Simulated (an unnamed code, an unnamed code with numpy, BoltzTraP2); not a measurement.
# SrCl2: polar coupling, polarons and model mobilities

Wanted: Fröhlich constants, polaron energies and a first estimate of mobilities in SrCl2. The cell was relaxed beforehand at this level; its volume lies 7.4 % under that of the starting entry.

Program: the unnamed code. Level of theory: DFT LDA, scalar-relativistic, plane waves, PAW. Results are calculated unless marked as measured.

This is a report of a sequence of runs, with most program output left out.

**1. The starting structure**

Symmetry: Fm-3m, No. 225, cubic system. The conventional cell has a = 6.799 Å, b = 6.799 Å, c = 6.799 Å, α = 90.00°, β = 90.00°, γ = 90.00°. Sr has 8 Cl at 2.94 Å nearest. Nearest to Cl lie 4 Sr at 2.94 Å. Farther neighbours and most contacts between anions are not listed.

As a file:

```cif
data_structure
_symmetry_space_group_name_H-M 'P 1'
_symmetry_Int_Tables_number 1
_cell_length_a 4.8075
_cell_length_b 4.8075
_cell_length_c 4.8075
_cell_angle_alpha 60.000
_cell_angle_beta 60.000
_cell_angle_gamma 60.000
_cell_volume 78.57
loop_
_atom_site_label
_atom_site_type_symbol
_atom_site_fract_x
_atom_site_fract_y
_atom_site_fract_z
_atom_site_occupancy
Sr1 Sr 0.00000 0.00000 0.00000 1
Cl2 Cl 0.25000 0.25000 0.25000 1
Cl3 Cl 0.75000 0.75000 0.75000 1
```

**2. Tighter thresholds**

The runs that follow take small differences, which need a base closer to rest than an ordinary relaxation gives.

Input file input.yaml:

```yaml
crystal:
  lattice:
    - [0.0, 3.3994186939, 3.3994186939]
    - [3.3994186939, 0.0, 3.3994186939]
    - [3.3994186939, 3.3994186939, 0.0]
  atoms:
    - { symbol: Sr, position: [0.0, 0.0, 0.0] }
    - { symbol: Cl, position: [0.25, 0.25, 0.25] }
    - { symbol: Cl, position: [0.75, 0.75, 0.75] }
kpoints:
  mp_grid: { grid: [6, 6, 6] }
hamiltonian:
  xc: lda
scf:
  occupations: { method: fixed }
output:
  forces: true
  stress: true
  eigenvalues: true
relax:
  adjacent_minimum: "off"
  f_tol: 0.001
  max_steps: 60
  cell: { stress_tol: 0.01 }
```

Command:

```bash
dft run input.yaml --threads 2 --pin off --max-ram 5120MiB --backend cpu --events-out ev --progress --plain --runs-dir out
```

It took 4.1 s on 2 threads of Arm Neoverse N1, shared host; peak memory 0.3 GiB; 7.7 s of CPU time.

Little changed from the start: no atom moved by 0.005 Å and no cell edge by 0.1 %.

Numbers from this step:

```
free energy                         : -5540.0945 eV
pressure                            : -0.003666 GPa
energy per atom                     : -1846.6982 eV
volume per atom                     : 26.21 Å³
VBM k                               : 0, -0.5, -0.5
CBM k                               : 0, -0.5, -0.5
gap on the ground-state mesh        : 5.101 eV
direct gap on the ground-state mesh : 5.101 eV
```

**3. Effective masses**

Central differences along 13 directions give the curvature at each extremum. Two step lengths are used, which the caption names.

Input file input.yaml:

```yaml
crystal:
  lattice:
    - [0.0, 3.4001734413, 3.4001734413]
    - [3.4001734413, 0.0, 3.4001734413]
    - [3.4001734413, 3.4001734413, 0.0]
  atoms:
    - { symbol: Sr, position: [0.0, 0.0, 0.0] }
    - { symbol: Cl, position: [0.25, 0.25, 0.25] }
    - { symbol: Cl, position: [0.75, 0.75, 0.75] }
kpoints:
  mp_grid: { grid: [6, 6, 6] }
hamiltonian:
  xc: lda
scf:
  occupations: { method: gaussian, width: 0.01 }
  n_extra_bands: 9
output:
  eigenvalues: true
  eigenstates:
    kpoints:
      - [0.0, -0.5, -0.5]
      - [0.0, -0.495670765, -0.495670765]
      - [0.004329235, -0.5, -0.495670765]
      - [0.004329235, -0.495670765, -0.5]
      - [0.003061232, -0.496938768, -0.493877537]
      - [-0.003061232, -0.496938768, -0.5]
      - [0.003061232, -0.493877537, -0.496938768]
      - [-0.003061232, -0.5, -0.496938768]
      [... 151 more points cut here ...]
checkpoint:
  read: start.run
  write: ck
  compress: false
  write_wavefunctions: false
  write_every: 100000
```

It took 9.9 s on 2 threads; peak memory 0.36 GiB.

This step gave:

| Property | Result |
| --- | --- |
| gap | 5.101 eV |
| least direct gap at the extrema | 5.101 eV |

Principal masses from central differences at 0.008 and 0.03 1/Å; none where several bands meet, where no mass tensor could be fitted or where the gap at the point is too small for a parabola. Band extrema:

| band | point | k1 | k2 | k3 | valleys in the zone | degeneracy | E - E_VBM (eV) | direct gap there (eV) | m1 (m_e) | m2 (m_e) | m3 (m_e) | DOS mass of one valley (m_e) | conductivity mass (m_e) | non-parabolicity (1/eV) |
| --- | --- | --- | --- | --- | --- | --- | --- | --- | --- | --- | --- | --- | --- | --- |
| conduction | X | 0 | -0.5 | -0.5 | 3 | 1 | 5.101 | 5.101 | 0.594 | 0.594 | 0.916 | 0.686 | 0.673 | - |
| conduction | Γ | 0 | 0 | 0 | 1 | 1 | 5.173 | 5.55 | 0.363 | 0.363 | 0.363 | 0.363 | 0.363 | - |
| valence | X | 0 | -0.5 | -0.5 | 3 | 1 | 0 | 5.101 | 0.382 | 3.47 | 3.47 | 1.66 | 0.94 | - |

The refined gap is 5.101 eV, within a few meV of the value on the ground-state mesh.

**4. Deformation potentials**

Levels of different cells share no zero. Differences between bands need none; single edges are taken against the potential at the nuclei and a deep semicore band.

This step: DFT LDA, scalar-relativistic, plane waves, PAW (unnamed code with numpy post-processing).

Numbers from this step:

| Item | Value |
| --- | --- |
| bulk modulus | 44.1 GPa |
| conduction volume potential | 3.732 eV, from the deepest semicore band |
| valence volume potential | 2.841 eV, from the deepest semicore band |
| C11 | 81.8 GPa |
| C12 | 25.2 GPa |
| C44 | 11.6 GPa |
| Ξu of the X valleys | -0.167 eV, Herring-Vogt Xi_u of that conduction valley |
| volume deformation potential of the gap | 0.891 eV, dE_gap/dlnV |
| pressure coefficient of the gap | -20.2 meV/GPa |

Central differences at +-0.005; hydro per unit volume strain; trig: xy = yz = xz; mean over a degenerate set; potential at the nuclei: smooth potential under a Gaussian of 0.2 Å, mean over atoms; neither reference gives absolute potentials. Deformation, by row:

| strain | band | point | kx (Å⁻¹) | ky (Å⁻¹) | kz (Å⁻¹) | dE/d(strain), from the electrostatic potential at the nuclei (eV) | the same from the deepest semicore band (eV) | lowest branch less the mean (eV) | highest branch less the mean (eV) |
| --- | --- | --- | --- | --- | --- | --- | --- | --- | --- |
| hydro | conduction | X | -0.924 | 0 | 0 | 1.289 | 3.732 | - | - |
| hydro | conduction | Γ | 0 | 0 | 0 | -3.492 | -1.049 | - | - |
| hydro | valence | X | -0.924 | 0 | 0 | 0.398 | 2.841 | - | - |
| zz | conduction | X | -0.924 | 0 | 0 | 1.347 | 3.787 | - | - |
| zz | conduction | X | 0 | 0 | -0.924 | 1.18 | 3.62 | - | - |
| zz | conduction | Γ | 0 | 0 | 0 | -3.483 | -1.043 | - | - |
| zz | valence | X | -0.924 | 0 | 0 | 2.624 | 5.064 | - | - |
| zz | valence | X | 0 | 0 | -0.924 | -4.048 | -1.608 | - | - |
| trig | conduction | X | -0.924 | 0 | 0 | -0.014 | -0.017 | - | - |
| trig | conduction | Γ | 0 | 0 | 0 | 0.002 | -0.001 | - | - |
| trig | valence | X | -0.924 | 0 | 0 | -0.004 | -0.007 | - | - |

One per cent more volume, by uniform scaling, moves the gap of 5.10 eV by +9 meV.

**5. Zone-centre phonons and dielectric response**

Polar scattering is set by the two dielectric constants and the longitudinal optical modes, which linear response at the zone centre gives.

This step: DFT LDA, scalar-relativistic, plane waves, PAW (unnamed code).

input.yaml, the sections that differ from step 3:

```yaml
scf:
  occupations: { method: fixed }
output:
  eigenvalues: true
phonons:
  method: dfpt
  dielectric: true
  rigid_motions: translations
# crystal, kpoints, hamiltonian: as in step 3
# checkpoint: removed
```

Wall time 27 s (2 threads); peak memory 0.49 GiB.

This step gave:

```
VBM k       : -0.5, 0, -0.5
point group : m-3m
```

ε∞:

```
3.13 0.00 0.00
0.00 3.13 0.00
0.00 0.00 3.13
```

ε₀ (ions relaxed, fixed cell):

```
7.23 0.00 0.00
0.00 7.23 0.00
0.00 0.00 7.23
```

Born charge (rows field, columns displacement) (e), principal values of the symmetric part by kind of site:

| atom | atoms with these values | low | middle | high | mean |
| --- | --- | --- | --- | --- | --- |
| Sr1 | 1 | 2.49 | 2.49 | 2.49 | 2.49 |
| Cl2 | 2 | -1.24 | -1.24 | -1.24 | -1.24 |

In full for Cl2:

```
-1.24  0.00  0.00
 0.00 -1.24  0.00
 0.00  0.00 -1.24
```

Transverse modes. Infrared lines, with heights relative to the strongest:

| position (cm⁻¹) | label | IR intensity ((D/A)^2/amu), degenerate modes summed, relative |
| --- | --- | --- |
| 155 | T1u | 100 |
| 191 | T2g | 0.0 |

No LO-TO term; unit eigenvectors of the mass-weighted matrix. The modes at Γ (shares of kinetic energy by element, %):

| mode | frequency (cm⁻¹) | symmetry | Sr % | Cl % |
| --- | --- | --- | --- | --- |
| 1 | 0.0 | T1u | 55 | 45 |
| 2 | 0.0 | T1u | 55 | 45 |
| 3 | 0.0 | T1u | 55 | 45 |
| 4 | 155.2 | T1u | 45 | 55 |
| 5 | 155.2 | T1u | 45 | 55 |
| 6 | 155.2 | T1u | 45 | 55 |
| 7 | 191.4 | T2g | 0 | 100 |
| 8 | 191.4 | T2g | 0 | 100 |
| 9 | 191.4 | T2g | 0 | 100 |

Displacements in mode 5 (155.2 cm⁻¹), the largest set to 1:
```
Sr1  0.00  0.58  0.81
Cl2  0.00 -0.72 -1.00
Cl3  0.00 -0.72 -1.00
```

Displacements in mode 9 (191.4 cm⁻¹), the largest set to 1:
```
Sr1  0.00  0.00  0.00
Cl2  0.00 -0.17  1.00
Cl3  0.00  0.17 -1.00
```

The ions raise the dielectric constant from 3.13 to 7.23, as means over the axes. At Γ itself the modes leave out the LO-TO term; with it the longitudinal polar modes lie above their transverse partners.

**6. Polaron and mobility models**

The masses and dielectric data now enter closed formulas: Feynman's polaron for polar coupling.

This step: DFT LDA, scalar-relativistic, plane waves, PAW (unnamed code with numpy post-processing).

Isotropic Froehlich model, one effective LO mode; binding, v, w, mass and radius near 0 K, while the mobility takes v and w at 300 K. Polarons, by row:

| carrier | Froehlich alpha | alpha hw (meV) | Feynman binding energy (meV) | v | w | model mass v²/w² (band masses) | radius (Å) | Hellwarth mobility at 300 K (cm²/Vs) |
| --- | --- | --- | --- | --- | --- | --- | --- | --- |
| electron | 3.24 | 94.8 | 100 | 3.43 | 2.46 | 1.95 | 18.4 | 8.77 |
| hole | 5.05 | 148 | 162 | 4.05 | 2.07 | 3.84 | 8.85 | 2.49 |

Polar modes alone. Electron mobility, Hellwarth polaron against temperature:

| temperature (K) | electron mobility, Hellwarth polaron (cm²/Vs) |
| --- | --- |
| 100 | 44.4 |
| 150 | 18.8 |
| 200 | 12.6 |
| 300 | 8.77 |
| 400 | 7.36 |
| 500 | 6.6 |
| 700 | 5.73 |

Polar modes alone. The hole mobility, Hellwarth polaron by temperature:

| temperature (K) | hole mobility, Hellwarth polaron (cm²/Vs) |
| --- | --- |
| 100 | 12.3 |
| 150 | 5.02 |
| 200 | 3.39 |
| 300 | 2.49 |
| 400 | 2.22 |
| 500 | 2.09 |
| 700 | 1.94 |

Formulas: α = (e²/4πε₀ħ)(1/ε∞ − 1/ε₀)√(m/2ħω) with the density-of-states mass of one valley; Feynman's variational v and w at temperature (Ōsaka), with Hellwarth's mobility on the conductivity mass; acoustic rate ∝ D² kT g(E)/C; Brooks–Herring impurities; elastic rates added at each energy, and the polar term solved with its in-scattering on Rode's ladder of energies E ± ħω; hydrogenic level 13.6 eV · m/ε₀² on the conductivity mass.

The models took:

| Property | Result |
| --- | --- |
| masses from | DFT LDA, scalar-relativistic, plane waves, PAW  |
| coupling from | DFT LDA, scalar-relativistic, plane waves, PAW  |
| ε∞ | 3.128  |
| ε static | 7.231  |
| LO energy | 29.26 meV, effective (Hellwarth-Biaggio B) |
| longitudinal modulus | 68.5 GPa |
| potential reference | deepest semicore band  |
| electron DOS mass | 0.686 m_e, one valley and band |
| electron conductivity mass | 0.673 m_e |
| electron valleys or bands | 3  |
| hole DOS mass | 1.66 m_e, one valley and band |
| hole conductivity mass | 0.94 m_e |
| hole valleys or bands | 3  |

**7. Results**

| Property | Result |
| --- | --- |
| electron polaron | α = 3.24, binding 100 meV, Hellwarth mobility (polar modes) 8.77 cm²/Vs at 300 K |
| hole polaron | α = 5.05, binding 162 meV, Hellwarth mobility (polar modes) 2.49 cm²/Vs at 300 K |

What this shows: Both carriers couple with intermediate strength, and form large polarons of raised mass. No relaxation-time mobility is given for the electron: its polar coupling is too strong for a scattering picture. No relaxation-time mobility is given for the hole: its polar coupling is too strong for a scattering picture. The continuum model cannot tell whether a carrier traps itself on a few atoms, as holes do in many halides and oxides. These are closed-form models on parabolic, isotropic bands, good for trends. They leave out intervalley, optical deformation and piezoelectric scattering, so where polar coupling is weak the mobilities can be several times too high, for holes up to ten times. The order of the valleys is fragile: by their volume potentials in LDA the Γ valley drops below the X valley at a volume change of about +1.5 %, while the starting entry lies at +8.0 %, beyond that point. Semilocal functionals usually give gaps that are too small, and light masses that are too light along with them. Spin–orbit coupling is left out, which can shift and split bands of the heavier elements.

[Launcher and loader lines and one remark on files are left out of these logs.]

[Logs are printed without paths, hosts, clocks, repeated set-up lines and the standing remarks that a program may print on its own settings, such as how far it seeks lower states.]

[Hosts, paths, dates, database ids (printed as entryN), source tags and the programs' standing remarks are cut or masked in the printed files.]
